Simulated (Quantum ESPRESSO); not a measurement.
# MgS (Niningerite): functionals and potentials for phonons

Wanted: the same phonon run on MgS (Niningerite) at several levels.

Calculated with Quantum ESPRESSO 7.5; DFT LDA, scalar-relativistic, plane waves, PseudoDojo norm-conserving pseudopotentials.

### 1. The starting structure

Symmetry: Fm-3m, No. 225, cubic system. Conventional cell: a = 5.203 Å, b = 5.203 Å, c = 5.203 Å, α = 90.00°, β = 90.00°, γ = 90.00°. Mg has 6 S at 2.60 Å nearest. S has 6 Mg at 2.60 Å nearest. Farther neighbours and most contacts between anions are not listed.

### 2. A probe with smearing

Before anything dear is run, a loose run with smearing shows whether this is a metal and how far the cell is from rest.

Input file probe.in:

```
&CONTROL
  calculation = 'scf'
  prefix      = 'x'
  outdir      = './tmp'
  pseudo_dir  = './pseudo'
  tprnfor     = .true.
  tstress     = .true.
  verbosity   = 'high'
/
&SYSTEM
  ibrav       = 2
  celldm(1)   = 9.83281194
  nat         = 2
  ntyp        = 2
  ecutwfc     = 84.0
  occupations = 'smearing'
  smearing    = 'gaussian'
  degauss     = 0.01
/
&ELECTRONS
  conv_thr         = 1.0d-07
  mixing_beta      = 0.7
  electron_maxstep = 100
/
ATOMIC_SPECIES
 Mg     24.3050  Mg.upf
 S      32.0600  S.upf
ATOMIC_POSITIONS crystal
 Mg     0.000000000   0.000000000   0.000000000
 S      0.500000000   0.500000000   0.500000000
K_POINTS automatic
 6 6 6 0 0 0
```

Run with:

```
> OMP_NUM_THREADS=1 mpirun -n 4 pw.x -nk 4 -in probe.in > probe.out
```

The log of the run:

```text
[banners, grids, parts of the stress and lines that vanish by symmetry left out]
Program PWSCF v.7.5
     bravais-lattice index     =            2
     lattice parameter (alat)  =       9.8328  a.u.
[...]
kinetic-energy cutoff     =      84.0000  Ry
     charge density cutoff     =     336.0000  Ry
     scf convergence threshold =      1.0E-07
[...]
Exchange-correlation= SLA  PW   NOGX NOGC
                           (   1   4   0   0   0   0   0)
[...]
48 Sym. Ops., with inversion, found
[...]
(     0          1          0      )
                  (     0          0          1      )
[...]
(  0.0000000  1.0000000  0.0000000 )
                  (  0.0000000  0.0000000  1.0000000 )
[...]
(     1          0         -1      )
                  (     0          0         -1      )
[...]
(  0.0000000 -1.0000000  0.0000000 )
[...]
(     0          1         -1      )
                  (     0          1          0      )
[...]
( -1.0000000  0.0000000  0.0000000 )
                  (  0.0000000  1.0000000  0.0000000 )
[...]
number of k points=    16  Gaussian smearing, width (Ry)=  0.0100
[...]
End of self-consistent calculation
[...]
the Fermi energy is     7.9961 ev
!    total energy              =    -140.89756117 Ry
[...]
convergence has been achieved in   6 iterations
[...]
atom    1 type  1   force =    -0.00000000   -0.00000000    0.00000000
     atom    2 type  2   force =     0.00000000    0.00000000   -0.00000000
[...]
Total force =     0.000000     Total SCF correction =     0.000000
[...]
total   stress  (Ry/bohr**3)                   (kbar)     P=      -31.47
[...]
XML data file, charge density, pseudopotentials, collected wavefunctions

   JOB DONE.
```

Run time: 3.4 s. Hardware: 4 MPI ranks of Intel Xeon 6975P-C (Granite Rapids), shared host; 12 s of CPU time.

Numbers from this step:

```
volume per atom   : 17.61 Å³
pressure          : -3.147 GPa
gap on the k-mesh : 2.559 eV
```

A gap of 2.6 eV opens on this mesh, so the crystal is taken as an insulator; the start stands at -3.1 GPa.

### 3. Relaxing the cell and atoms

The relaxation runs at a cutoff a fifth above that of the response, since stress converges more slowly with the basis than frequencies do. Forces and stress are brought to rest with tight thresholds.

Input file relax.in:

```
&CONTROL
  calculation   = 'vc-relax'
  prefix        = 'x'
  outdir        = './tmp'
  pseudo_dir    = './pseudo'
  tprnfor       = .true.
  tstress       = .true.
  forc_conv_thr = 2.0d-05
  etot_conv_thr = 1.0d-07
  nstep         = 40
/
&SYSTEM
  ibrav       = 2
  celldm(1)   = 9.83281194
  nat         = 2
  ntyp        = 2
  ecutwfc     = 101
  occupations = 'fixed'
  nbnd        = 10
/
&ELECTRONS
  conv_thr         = 1.0d-11
  mixing_beta      = 0.7
  electron_maxstep = 100
/
&IONS
/
&CELL
  press_conv_thr = 0.2
/
ATOMIC_SPECIES
 Mg     24.3050  Mg.upf
 S      32.0600  S.upf
ATOMIC_POSITIONS crystal
 Mg     0.000000000   0.000000000   0.000000000
 S      0.500000000   0.500000000   0.500000000
K_POINTS automatic
 8 8 8 0 0 0
```

Run with:

```
> OMP_NUM_THREADS=1 mpirun -n 4 pw.x -nk 4 -in relax.in > relax.out
```

The log of the run:

```text
[banners, grids, parts of the stress and lines that vanish by symmetry left out]
[banner, memory and clock lines left out]
Program PWSCF v.7.5

[...]
kinetic-energy cutoff     =     101.0000  Ry
     charge density cutoff     =     404.0000  Ry
     scf convergence threshold =      1.0E-11
[...]
energy convergence thresh.=      1.0E-07
     force convergence thresh. =      2.0E-05
     press convergence thresh. =      2.0E-01
     Exchange-correlation= SLA  PW   NOGX NOGC
                           (   1   4   0   0   0   0   0)
[...]
48 Sym. Ops., with inversion, found
[...]
number of k points=    29
[...]
End of self-consistent calculation
[...]
highest occupied, lowest unoccupied level (ev):     6.1685    8.7304
!    total energy              =    -140.89781841 Ry
[...]
convergence has been achieved in  10 iterations
[...]
atom    1 type  1   force =    -0.00000000   -0.00000000    0.00000000
     atom    2 type  2   force =     0.00000000    0.00000000   -0.00000000
     Total force =     0.000000     Total SCF correction =     0.000000
[...]
total   stress  (Ry/bohr**3)                   (kbar)     P=      -31.68
[...]
number of bfgs steps    =   0
[...]
CELL_PARAMETERS (alat=  9.83281194)
[...]
ATOMIC_POSITIONS (crystal)
Mg               0.0000000000       -0.0000000000       -0.0000000000
S                0.5000000000        0.5000000000        0.5000000000
[...]
New effective cutoffs (rho, wfc):  407.39  102.08
[...]
End of self-consistent calculation
[...]
highest occupied, lowest unoccupied level (ev):     6.3569    8.9525
!    total energy              =    -140.89849101 Ry
[...]
convergence has been achieved in   7 iterations
[...]
atom    1 type  1   force =    -0.00000000   -0.00000000   -0.00000000
     atom    2 type  2   force =    -0.00000000   -0.00000000   -0.00000000
     Total force =     0.000000     Total SCF correction =     0.000000
[...]
total   stress  (Ry/bohr**3)                   (kbar)     P=      -19.97
[...]
number of bfgs steps    =   1
[...]
CELL_PARAMETERS (alat=  9.83281194)
[...]
ATOMIC_POSITIONS (crystal)
Mg               0.0000000000       -0.0000000000        0.0000000000
S                0.5000000000        0.5000000000        0.5000000000
[...]
New effective cutoffs (rho, wfc):  414.09  103.76
[...]
End of self-consistent calculation
[...]
highest occupied, lowest unoccupied level (ev):     6.6477    9.2937
!    total energy              =    -140.89889591 Ry
[...]
convergence has been achieved in   8 iterations
[...]
atom    1 type  1   force =    -0.00000000   -0.00000000    0.00000000
     atom    2 type  2   force =     0.00000000    0.00000000   -0.00000000
     Total force =     0.000000     Total SCF correction =     0.000000
[...]
total   stress  (Ry/bohr**3)                   (kbar)     P=       -0.71
[...]
number of bfgs steps    =   2
[...]
CELL_PARAMETERS (alat=  9.83281194)
[...]
ATOMIC_POSITIONS (crystal)
[...]
New effective cutoffs (rho, wfc):  414.33  103.82
[...]
End of self-consistent calculation
[...]
highest occupied, lowest unoccupied level (ev):     6.6584    9.3062
!    total energy              =    -140.89889638 Ry
[...]
convergence has been achieved in   6 iterations
[...]
atom    1 type  1   force =     0.00000000    0.00000000   -0.00000000
     atom    2 type  2   force =     0.00000000    0.00000000    0.00000000
     Total force =     0.000000     Total SCF correction =     0.000000
[...]
total   stress  (Ry/bohr**3)                   (kbar)     P=        0.03
[...]
number of bfgs steps    =   3
[...]
small trust_radius: resetting bfgs history
[...]
CELL_PARAMETERS (alat=  9.83281194)
[...]
ATOMIC_POSITIONS (crystal)
[...]
New effective cutoffs (rho, wfc):  414.33  103.82
[...]
End of self-consistent calculation
[...]
highest occupied, lowest unoccupied level (ev):     6.6582    9.3060
!    total energy              =    -140.89889638 Ry
[...]
convergence has been achieved in   3 iterations
[...]
atom    1 type  1   force =     0.00000000    0.00000000   -0.00000000
     atom    2 type  2   force =     0.00000000    0.00000000    0.00000000
     Total force =     0.000000     Total SCF correction =     0.000000
[...]
total   stress  (Ry/bohr**3)                   (kbar)     P=        0.02
[...]
bfgs converged in   5 scf cycles and   4 bfgs steps
[...]
End of BFGS Geometry Optimization
     Final enthalpy           =    -140.8988963785 Ry
     File ./tmp/x.bfgs deleted, as requested
[...]
CELL_PARAMETERS (alat=  9.83281194)
[...]
ATOMIC_POSITIONS (crystal)
Mg              -0.0000000000       -0.0000000000        0.0000000000
S                0.5000000000        0.5000000000        0.5000000000
[...]
Final scf calculation at the relaxed structure.
[...]
kinetic-energy cutoff     =     101.0000  Ry
     charge density cutoff     =     404.0000  Ry
     scf convergence threshold =      1.0E-13
[...]
press convergence thresh. =      2.0E-01
     Exchange-correlation= SLA  PW   NOGX NOGC
                           (   1   4   0   0   0   0   0)
[...]
48 Sym. Ops., with inversion, found
[...]
number of k points=    29
[...]
c_bands:  1 eigenvalues not converged
     c_bands:  1 eigenvalues not converged
[...]
End of self-consistent calculation
[...]
highest occupied, lowest unoccupied level (ev):     6.6582    9.3060
!    total energy              =    -140.89889428 Ry
[...]
convergence has been achieved in  12 iterations
[...]
atom    1 type  1   force =     0.00000000   -0.00000000    0.00000000
     atom    2 type  2   force =    -0.00000000    0.00000000   -0.00000000
     Total force =     0.000000     Total SCF correction =     0.000000
[...]
total   stress  (Ry/bohr**3)                   (kbar)     P=       -0.00
[...]
XML data file, charge density, pseudopotentials, collected wavefunctions
```

It took 25 s on 4 MPI ranks.

The steps of the relaxation:

```
step  energy less that of the first step (eV)  largest force (eV/Å)  pressure (GPa)  volume (Å³)
   1                                   0.0000                0.0000           -3.17        35.22
   2                                  -0.0092                0.0000           -2.00        34.65
   3                                  -0.0147                0.0000           -0.07        33.82
   4                                  -0.0147                0.0000            0.00        33.79
   5                                  -0.0147                0.0000            0.00        33.79
   6                                  -0.0146                0.0000            0.00        33.79
```

```
conventional cell, symmetrised  before  after  change
                         a (Å)   5.203  5.132  -1.4 %
                         b (Å)   5.203  5.132  -1.4 %
                         c (Å)   5.203  5.132  -1.4 %
              volume (Å³/atom)   17.61  16.89  -4.1 %
```

The relaxed structure:

```
CELL_PARAMETERS angstrom
-2.56588 0.00000 2.56588
0.00000 2.56588 2.56588
-2.56588 2.56588 0.00000
ATOMIC_POSITIONS crystal
Mg 0.00000 0.00000 0.00000
S 0.50000 0.50000 0.50000
```

The last row of the table of steps is pw.x's closing run on a basis chosen anew for the final cell, so its energy can jump.

This step gave:

- volume per atom: 16.89 Å³
- pressure: 0 GPa
- gap on the k-mesh: 2.648 eV

The volume changes by -4.1 % from the cell with which this run began.

### 4. Ground state

Perturbation theory inherits every error of the wavefunctions, so the threshold is set near the limit of the arithmetic. With a gap, occupations are fixed, which also allows the response to an electric field.

Input file scf.in:

```
&CONTROL
  calculation = 'scf'
  prefix      = 'x'
  outdir      = './tmp'
  pseudo_dir  = './pseudo'
  tprnfor     = .true.
  tstress     = .true.
/
&SYSTEM
  ibrav       = 2
  celldm(1)   = 9.69763007
  nat         = 2
  ntyp        = 2
  ecutwfc     = 84.0
  occupations = 'fixed'
  nbnd        = 10
/
&ELECTRONS
  conv_thr         = 1.0d-12
  mixing_beta      = 0.7
  electron_maxstep = 100
/
ATOMIC_SPECIES
 Mg     24.3050  Mg.upf
 S      32.0600  S.upf
ATOMIC_POSITIONS crystal
 Mg     0.000000000   0.000000000   0.000000000
 S      0.500000000   0.500000000   0.500000000
K_POINTS automatic
 8 8 8 0 0 0
```

Run with:

```
> OMP_NUM_THREADS=1 mpirun -n 4 pw.x -nk 4 -in scf.in > scf.out
```

The log of the run:

```text
[banners, grids, parts of the stress and lines that vanish by symmetry left out]
[banner, memory and clock lines left out]
Program PWSCF v.7.5

[...]
kinetic-energy cutoff     =      84.0000  Ry
     charge density cutoff     =     336.0000  Ry
     scf convergence threshold =      1.0E-12
[...]
Exchange-correlation= SLA  PW   NOGX NOGC
                           (   1   4   0   0   0   0   0)
[...]
48 Sym. Ops., with inversion, found
[...]
number of k points=    29
[...]
End of self-consistent calculation
[...]
highest occupied, lowest unoccupied level (ev):     6.6583    9.3061
!    total energy              =    -140.89886086 Ry
[...]
convergence has been achieved in  11 iterations
[...]
atom    1 type  1   force =     0.00000000    0.00000000    0.00000000
     atom    2 type  2   force =     0.00000000    0.00000000    0.00000000
     Total force =     0.000000     Total SCF correction =     0.000000
[...]
total   stress  (Ry/bohr**3)                   (kbar)     P=       -0.14
[...]
XML data file, charge density, pseudopotentials, collected wavefunctions
```

Wall time 6 s (4 MPI ranks).

Numbers from this step:

```
pressure : -0.01400 GPa
```

The cell stands at -0.014 GPa, close enough for phonons.

[end of part 1 of 4]

[Host names and launcher messages were left out of these logs when they were recorded.]

[Logs are printed without paths, hosts, clocks, repeated set-up lines and the standing remarks that a program may print on its own settings, such as how far it seeks lower states.]

[Hosts, paths, dates, database ids (printed as entryN), source tags and the programs' standing remarks are cut or masked in the printed files.]
